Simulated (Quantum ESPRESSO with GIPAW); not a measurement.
## 19F and 45Sc NMR of ScF3, calculated

Aim: the magnetic shielding of every site in ScF3.

**The experiment.** The 19F shift is -36 ppm against CFCl3, in “NMR parameters in alkali, alkaline earth and rare earth fluorides from first principle calculations” (2011; arXiv:1105.1645).

Main program and level: Quantum ESPRESSO with GIPAW 8.0dev (patched build); DFT, PBEsol, plane-wave PAW (pslibrary 1.0.0 recipes), scalar-relativistic, GIPAW; a patched development version of the program.

### 1. The starting structure

It takes space group Pm-3m (No. 221, cubic). Conventional cell: a = 4.012 Å, b = 4.012 Å, c = 4.012 Å, α = 90.00°, β = 90.00°, γ = 90.00°. Nearest to Sc lie 6 F at 2.01 Å. F has 2 Sc at 2.01 Å nearest. Farther neighbours and most contacts between anions are not listed.

The cell is an entry of the Crystallography Open Database.

A relaxation of the atoms beforehand (Quantum ESPRESSO with GIPAW) moved none by more than 0.003 Å.

### 2. Self-consistent run

GIPAW is a response on top of the ground state, so the wavefunctions come first. Their errors pass straight into the induced current, hence the tight threshold. No empty states are asked for: the response is solved without them. The mesh has a spacing of 0.40 Å⁻¹ at most. The PAW files were made with ld1.x from the pslibrary 1.0.0 recipes, with GIPAW reconstruction switched on (the recipe of F slightly mended, as the packaged one fails to give a sound file).

Contents of scf.in:

```
&control
  calculation = 'scf'
  prefix = 'x'
  outdir = './tmp/'
  pseudo_dir = './'
/
&system
  ibrav = 0
  nat = 4
  ntyp = 2
  ecutwfc = 60
  ecutrho = 410
  nbnd = 16
/
&electrons
  conv_thr = 1.0d-10
  mixing_beta = 0.7
  electron_maxstep = 100
/
ATOMIC_SPECIES
  Sc 44.956 Sc.pbesol-spn-kjpaw_psl.1.0.0-gipaw.UPF
  F 18.998 F.pbesol-n-kjpaw_psl.1.0.0-gipaw.UPF
CELL_PARAMETERS angstrom
  4.01245000 0.00000000 0.00000000
  0.00000000 4.01245000 0.00000000
  0.00000000 0.00000000 4.01245000
ATOMIC_POSITIONS crystal
  Sc 0.00000000 0.00000000 0.00000000
  F 0.00000000 0.00000000 0.50000000
  F 0.00000000 0.50000000 0.00000000
  F 0.50000000 0.00000000 0.00000000
K_POINTS automatic
  4 4 4 1 1 1
```

On the command line:

```sh
> mpirun -np 4 pw.x -nk 4 -in scf.in > scf.out
```

What it wrote:

```text
using ibrav=0 with symmetry is DISCOURAGED, use correct ibrav instead

     bravais-lattice index     =            0
     lattice parameter (alat)  =       7.5824  a.u.
     unit-cell volume          =     435.9388 (a.u.)^3
     number of atoms/cell      =            4
     number of atomic types    =            2
     number of electrons       =        32.00
     number of Kohn-Sham states=           16
     kinetic-energy cutoff     =      60.0000  Ry
     charge density cutoff     =     410.0000  Ry
     scf convergence threshold =      1.0E-10
     mixing beta               =       0.7000
     number of iterations used =            8  plain     mixing
     Exchange-correlation= SLA-PW-PSX-PSC
                           (   1   4  10   8   0   0   0)
[...]
Sc               11.00    44.95600     Sc( 1.00)
     F                 7.00    18.99800     F ( 1.00)

     48 Sym. Ops., with inversion, found
[...]
number of k points=     4
[...]
Dense  grid:    61349 G-vectors     FFT dimensions: (  50,  50,  50)

     Smooth grid:    27369 G-vectors     FFT dimensions: (  40,  40,  40)

     Check: negative core charge=   -0.000007

     Initial potential from superposition of free atoms

     starting charge      31.9976, renormalised to      32.0000
     Starting wfcs are   22 randomized atomic wfcs

     Self-consistent Calculation

     iteration #  1     ecut=    60.00 Ry     beta= 0.70
     Davidson diagonalization with overlap
     ethr =  1.00E-02,  avg # of iterations =  1.0

     total energy              =    -331.79211820 Ry
     estimated scf accuracy    <       0.61505428 Ry

     iteration #  2     ecut=    60.00 Ry     beta= 0.70
     Davidson diagonalization with overlap
     ethr =  1.92E-03,  avg # of iterations =  6.2

     total energy              =    -331.99022795 Ry
     estimated scf accuracy    <       0.67929830 Ry

     iteration #  3     ecut=    60.00 Ry     beta= 0.70
     Davidson diagonalization with overlap
     ethr =  1.92E-03,  avg # of iterations =  2.0

     total energy              =    -332.06031940 Ry
     estimated scf accuracy    <       0.05387607 Ry

[...]
total energy              =    -332.12470572 Ry
[...]
iteration # 18     ecut=    60.00 Ry     beta= 0.70
     Davidson diagonalization with overlap
     ethr =  1.13E-11,  avg # of iterations =  3.5

     total energy              =    -332.12470572 Ry
     estimated scf accuracy    <          1.1E-09 Ry

     iteration # 19     ecut=    60.00 Ry     beta= 0.70
     Davidson diagonalization with overlap
     ethr =  3.58E-12,  avg # of iterations =  6.2

     End of self-consistent calculation
     [one-electron energies left out]

!    total energy              =    -332.12470572 Ry
     total all-electron energy =     -2124.932392 Ry
     estimated scf accuracy    <          2.7E-11 Ry

     The total energy is the sum of the following terms:
     one-electron contribution =    -160.89350359 Ry
     hartree contribution      =      93.96686977 Ry
     xc contribution           =     -45.72830325 Ry
     ewald contribution        =    -128.71567231 Ry
     one-center paw contrib.   =     -90.75409633 Ry

     convergence has been achieved in  19 iterations
[...]
JOB DONE.
```

The job ended after 12 s (4 MPI ranks of Arm Neoverse V1, shared host; peak memory 0.57 GiB; 48 s of CPU time).

It converged in 19 cycles to an estimated accuracy of 3e-11 Ry, on 4 irreducible k-points.

### 3. GIPAW: job nmr

A uniform field breaks periodicity, so gipaw.x applies it as a wave of small q and takes the limit. It solves for the first-order states, builds the induced current and gets the field at each nucleus by Biot–Savart; the PAW spheres add what the smooth waves miss near the nuclei. pawproj makes the reconstruction use the PAW data sets' own projectors.

Contents of nmr.in:

```
&inputgipaw
  job = 'nmr'
  prefix = 'x'
  tmp_dir = './tmp/'
  restart_mode = 'from_scratch'
  verbosity = 'low'
  q_gipaw = 0.01
  spline_ps = .true.
  conv_threshold = 1.0d-11
  use_nmr_macroscopic_shape = .false.
  pawproj(1) = .true.
  pawproj(2) = .true.
/
```

On the command line:

```sh
> mpirun -np 4 gipaw.x -in nmr.in > nmr.out
```

What it wrote:

```text
[banner, memory and clock lines left out]
[a note of our patched build left out]

     Parallelizing q-star over 1 images

     IMPORTANT: XC functional enforced from input :
     Exchange-correlation= PBESOL
                           (   1   4  10   8   0   0   0)
     Any further DFT definition will be discarded
     Please, verify this is what you really want

     Check: negative core charge=   -0.000007
[...]
alpha_pv=     91.2201 eV

     spline_ps is .false., expect some extrapolation errors

     q-space interpolation up to    72.00 Rydberg

     GIPAW job: nmr
     NMR macroscopic correction: no
[...]
Computing the magnetic susceptibility     isolve=0    ethr=  0.1000E-10
     Starting from scratch
     k-point #    1 of     4      pool #  1    cpu time:       0.8
[...]
End of magnetic susceptibility calculation

     f-sum rule (1st term):
           -28.5760          0.0000          0.0000
             0.0000        -28.5760          0.0000
             0.0000          0.0000        -28.5760

     f-sum rule (2nd term):
            -1.4413          0.0000          0.0000
             0.0000         -1.4413          0.0000
             0.0000          0.0000         -1.4413

     f-sum rule (should be   -30.0276):
           -30.0173          0.0000          0.0000
             0.0000        -30.0173          0.0000
             0.0000          0.0000        -30.0173

[... susceptibilities left out ...]
     Contributions to the NMR chemical shifts: -------------------------------

     Macroscopic shape contribution in ppm:                    0.00
             0.0000          0.0000          0.0000
             0.0000          0.0000          0.0000
             0.0000          0.0000          0.0000

     Core contribution in ppm:

     Atom  1  Sc  pos: (  0.000000  0.000000  0.000000)  core sigma:        1336.06
     Atom  2  F   pos: (  0.000000  0.000000  0.500000)  core sigma:         305.83
     Atom  3  F   pos: (  0.000000  0.500000  0.000000)  core sigma:         305.83
     Atom  4  F   pos: (  0.500000  0.000000  0.000000)  core sigma:         305.83

     Bare contribution in ppm:

     Atom  1  Sc  pos: (  0.000000  0.000000  0.000000)  bare sigma:          28.34
[...]
Atom  2  F   pos: (  0.000000  0.000000  0.500000)  bare sigma:          52.27
[...]
Atom  3  F   pos: (  0.000000  0.500000  0.000000)  bare sigma:          52.27
[...]
Atom  4  F   pos: (  0.500000  0.000000  0.000000)  bare sigma:          52.27
[...]
Diamagnetic contribution in ppm:

     Atom  1  Sc  pos: (  0.000000  0.000000  0.000000)  dia sigma:          -9.59
[...]
Atom  2  F   pos: (  0.000000  0.000000  0.500000)  dia sigma:          43.30
[...]
Atom  3  F   pos: (  0.000000  0.500000  0.000000)  dia sigma:          43.30
[...]
Atom  4  F   pos: (  0.500000  0.000000  0.000000)  dia sigma:          43.30
[...]
Paramagnetic contribution in ppm:

     Atom  1  Sc  pos: (  0.000000  0.000000  0.000000)  para sigma:        -131.34
[...]
Atom  2  F   pos: (  0.000000  0.000000  0.500000)  para sigma:           1.18
[...]
Atom  3  F   pos: (  0.000000  0.500000  0.000000)  para sigma:           1.18
[...]
Atom  4  F   pos: (  0.500000  0.000000  0.000000)  para sigma:           1.18
[...]
Paramagnetic US occ-occ contribution in ppm:

     Atom  1  Sc  pos: (  0.000000  0.000000  0.000000)  para_oo sigma:          -7.65
[...]
Atom  2  F   pos: (  0.000000  0.000000  0.500000)  para_oo sigma:           4.62
[...]
Atom  3  F   pos: (  0.000000  0.500000  0.000000)  para_oo sigma:           4.62
[...]
Atom  4  F   pos: (  0.500000  0.000000  0.000000)  para_oo sigma:           4.62
[...]
Paramagnetic US L_R Q_R contribution in ppm:

     Atom  1  Sc  pos: (  0.000000  0.000000  0.000000)  para_lq sigma:        -379.14
[...]
Atom  2  F   pos: (  0.000000  0.000000  0.500000)  para_lq sigma:        -323.05
[...]
Atom  3  F   pos: (  0.000000  0.500000  0.000000)  para_lq sigma:        -323.05
[...]
Atom  4  F   pos: (  0.500000  0.000000  0.000000)  para_lq sigma:        -323.05
[...]
Total NMR chemical shifts in ppm: ---------------------------------------
     (adopting the Simpson convention for anisotropy and asymmetry)-----------

     Atom  1  Sc  pos: (  0.000000  0.000000  0.000000)  Total sigma:         836.68
           836.6849          0.0000          0.0000
            -0.0000        836.6849          0.0000
             0.0000          0.0000        836.6849

     Sc      1    anisotropy:      0.00    eta:    0.0000
[...]
Atom  2  F   pos: (  0.000000  0.000000  0.500000)  Total sigma:          84.15
           -68.2742          0.0000         -0.0000
             0.0000        -68.2742          0.0000
            -0.0000         -0.0000        389.0121

     F       2    anisotropy:    457.29    eta:    0.0000
[...]
Atom  3  F   pos: (  0.000000  0.500000  0.000000)  Total sigma:          84.15
[... its tensor is left out ...]
     Atom  4  F   pos: (  0.500000  0.000000  0.000000)  Total sigma:          84.15
[... its tensor is left out ...]
```

It took 31 s on 4 MPI ranks; peak memory 0.36 GiB.

The f-sum rule is met to 0.010 of 30.0 (0.03 %). Converged shieldings require that this miss be small, but a small miss does not prove them.

From the symmetric part of each tensor, with principal values σ11 ≤ σ22 ≤ σ33: σ_iso is their mean, the span is σ33 − σ11 and the skew 3(σ_iso − σ22)/span. (gipaw.x prints an anisotropy in another convention.)

```
site  atom no.  atoms in cell  σ_iso (ppm)  span (ppm)  skew
  Sc         1              1          837           0     -
   F         2              3         84.2       457.3  1.00
```

The macroscopic shape term is switched off. For a spherical sample the valence susceptibility of this run would add about 5 ppm to every site, a rough estimate, since the susceptibility converges slowly and lacks part of the PAW terms. Differences within the crystal don't depend on it, but shieldings of different compounds can't be compared to better than a few ppm without it.

Sc sits on cubic site symmetry, where the tensor must be isotropic. An axis of order three or more runs through F, so two principal values coincide and the skew is ±1. In this run the largest span is that of F (site symmetry 4/mmm), with principal values -68.3, -68.3 and 389.0 ppm.

### 4. Sites, surroundings and shifts

Covalently bonded atoms count as neighbours within 1.18 times the sum of their radii. Otherwise a cation's neighbours lie within 1.2 times its shortest bond (1.3 for large cations, each anion's radius taken off where they differ), and an anion's are the cations that count it.

```
site  atom no.  atoms in cell  surroundings  bonds (Å)  σ_iso (ppm)
  Sc         1              1          ScF6      2.006          837
   F         2              3  bound to Sc2      2.006         84.2
```

Simulated spectrum: 19F MAS at 30 kHz, 18.8 T (753.5 MHz), lines broadened by 2 ppm; the axis counts ppm from the isotropic position of F, as −Δσ; rigid lattice, with dipolar and J couplings left out. Lines over 1.5 % of the strongest (ppm: area): 238.9: 0.02, 199.1: 0.08, 159.3: 0.40, 119.4: 1.00, 79.6: 0.81, 39.8: 0.52, 0.0: 0.14, -39.8: 0.37, -79.6: 0.42, -119.4: 0.12, -159.3: 0.35, -199.1: 0.29, -238.9: 0.24, -278.7: 0.12, -318.5: 0.05, -358.3: 0.02. Spinning sidebands lie 39.8 ppm apart.

### 5. Other settings and structures

Each row names what was changed: another mesh tests the sampling of the zone; another functional shows how far the paramagnetic term hangs on the exchange-correlation form; another cutoff tests the basis.

Changes of σ_iso (ppm) against the run above (PBEsol, cutoffs 60 and 410 Ry, mesh 4×4×4, 2.8 min). Times are CPU times of pw.x and gipaw.x together, on 4 MPI ranks of Arm Neoverse V1, shared host; on a shared host they are rough. A run is marked as doubtful where the f-sum miss passes 0.015 electrons, or that much for each three atoms in larger cells (with Tl, Pb, Hg, Bi or Sn a third of that, or a mesh spacing over 0.26 Å⁻¹), or where the susceptibility is unphysically large.

| run | CPU time | f-sum miss | Sc | F |
| --- | --- | --- | --- | --- |
| mesh 5×5×5 | 6.2 min | 0.0070 | +2.1 | +0.8 |
| LDA | 2.9 min | 0.011 | -20.8 | -13.1 |
| cutoffs 40 and 410 Ry (marked) | 94 s | 0.084 | -0.3 | +0.1 |
| mesh 3×3×3 (marked) | 3 min | 0.11 | -11.5 | -5.4 |
| Wu-Cohen | 3.6 min | 0.011 | -2.6 | -0.8 |

The largest move is -20.8 ppm, on Sc, from LDA.

### 6. A bad input

For contrast, the same job on a spoilt input.

scf.in: that of step 2 with these lines changed.

```diff
@@ -10,4 +10,4 @@
   ntyp = 2
-  ecutwfc = 60
-  ecutrho = 410
+  ecutwfc = 35
+  ecutrho = 70
   nbnd = 16
```

On the command line:

```sh
> mpirun -np 4 pw.x -nk 4 -in scf.in > scf.out
```

This SCF reached its threshold; then the response:

nmr.in is that of step 3.

On the command line:

```sh
> mpirun -np 4 gipaw.x -in nmr.in > nmr.out
```

What it wrote:

```text
[banner, memory and clock lines left out]
[a note of our patched build left out]

     Parallelizing q-star over 1 images

     IMPORTANT: XC functional enforced from input :
     Exchange-correlation= PBESOL
                           (   1   4  10   8   0   0   0)
     Any further DFT definition will be discarded
     Please, verify this is what you really want

     Check: negative core charge=   -0.002290

     negative rho (up, down):  3.021E-02 0.000E+00
[...]
alpha_pv=     91.9047 eV

     spline_ps is .false., expect some extrapolation errors

     q-space interpolation up to    42.00 Rydberg

     GIPAW job: nmr
     NMR macroscopic correction: no
[...]
Computing the magnetic susceptibility     isolve=0    ethr=  0.1000E-10
     Starting from scratch
     k-point #    1 of     4      pool #  1    cpu time:       0.5
[...]
End of magnetic susceptibility calculation

     f-sum rule (1st term):
           -28.4465          0.0000          0.0000
             0.0000        -28.4465          0.0000
[...]
Paramagnetic US L_R Q_R contribution in ppm:

     Atom  1  Sc  pos: (  0.000000  0.000000  0.000000)  para_lq sigma:        -324.86
[...]
Atom  2  F   pos: (  0.000000  0.000000  0.500000)  para_lq sigma:        -304.89
[...]
Atom  3  F   pos: (  0.000000  0.500000  0.000000)  para_lq sigma:        -304.89
[...]
Atom  4  F   pos: (  0.500000  0.000000  0.000000)  para_lq sigma:        -304.89
[...]
Total NMR chemical shifts in ppm: ---------------------------------------
     (adopting the Simpson convention for anisotropy and asymmetry)-----------

     Atom  1  Sc  pos: (  0.000000  0.000000  0.000000)  Total sigma:         851.90
[...]
Sc      1    anisotropy:      0.00    eta:    0.0000
[...]
Atom  2  F   pos: (  0.000000  0.000000  0.500000)  Total sigma:         100.13
[...]
F       2    anisotropy:    422.11    eta:    0.0000
[...]
Atom  3  F   pos: (  0.000000  0.500000  0.000000)  Total sigma:         100.13
[...]
Atom  4  F   pos: (  0.500000  0.000000  0.000000)  Total sigma:         100.13
[...]
```

It took 11 s on 4 MPI ranks; peak memory 0.23 GiB.

The run ends without an error, but the fault (a lowered wave cutoff with a density cutoff of only 2 times it) moves σ_iso of F by +16.0 ppm (both without the shape term); the f-sum rule is missed by 0.20 electrons. Its numbers are not to be used. The smooth density needs four times the wave cutoff, and augmentation charges more.

### 7. Against experiment

Without a fitted line the measured shift still tests the calculation: for an exact theory σ + δ is one number for all compounds of a nucleus, up to the shape term, which is left out of σ and differs by some ppm between compounds.

```csv
"nucleus, site",σ_iso (ppm),measured δ (ppm),σ + δ (ppm),"σ + δ of other compounds, same level"
"19F, F",84.2,-36,48.2,CaF2 95.3
```

### 8. Outcome

- 19F shielding without shape term: 84.2 ppm
- 45Sc shielding without shape term: 837 ppm

In words: 19F has one site (bound to Sc2), with isotropic shielding 84.2 ppm (shape term left out). A shift needs a reference, δ = σ_ref − σ, fixed on measured compounds; for 19F of this kind at this level too few were at hand, or they scattered too widely about a line, so none is given. For 19F, σ + δ is 48.2 ppm here and 95.3 ppm in CaF2: with that reference and slope one the shift would be off by +47.1 ppm. Going to mesh 5×5×5 changes no isotropic shielding by more than 2.2 ppm, a first measure of the error left in that respect. A higher cutoff was not carried through on these files. The largest change with the functional is 20.8 ppm in absolute shielding; part of that drops out once each functional has its own reference line. Semilocal functionals place the empty 3d states of Sc too low, which is known to deshield neighbouring F too much. This build of gipaw.x prints that it is not audited and that its numbers are no references by themselves. It also reports spline_ps as false although the input sets it; why was not traced.

[Banner, clock, file and message-heading lines were taken out of the pw.x and gipaw.x logs.]

[Logs are printed without paths, hosts, clocks, repeated set-up lines and the standing remarks that a program may print on its own settings, such as how far it seeks lower states.]

[Hosts, paths, dates, database ids (printed as entryN), source tags and the programs' standing remarks are cut or masked in the printed files.]

[Where no reference line passes its bar on scatter, no shift is given, so a measured shift of this compound may stand uncompared.]
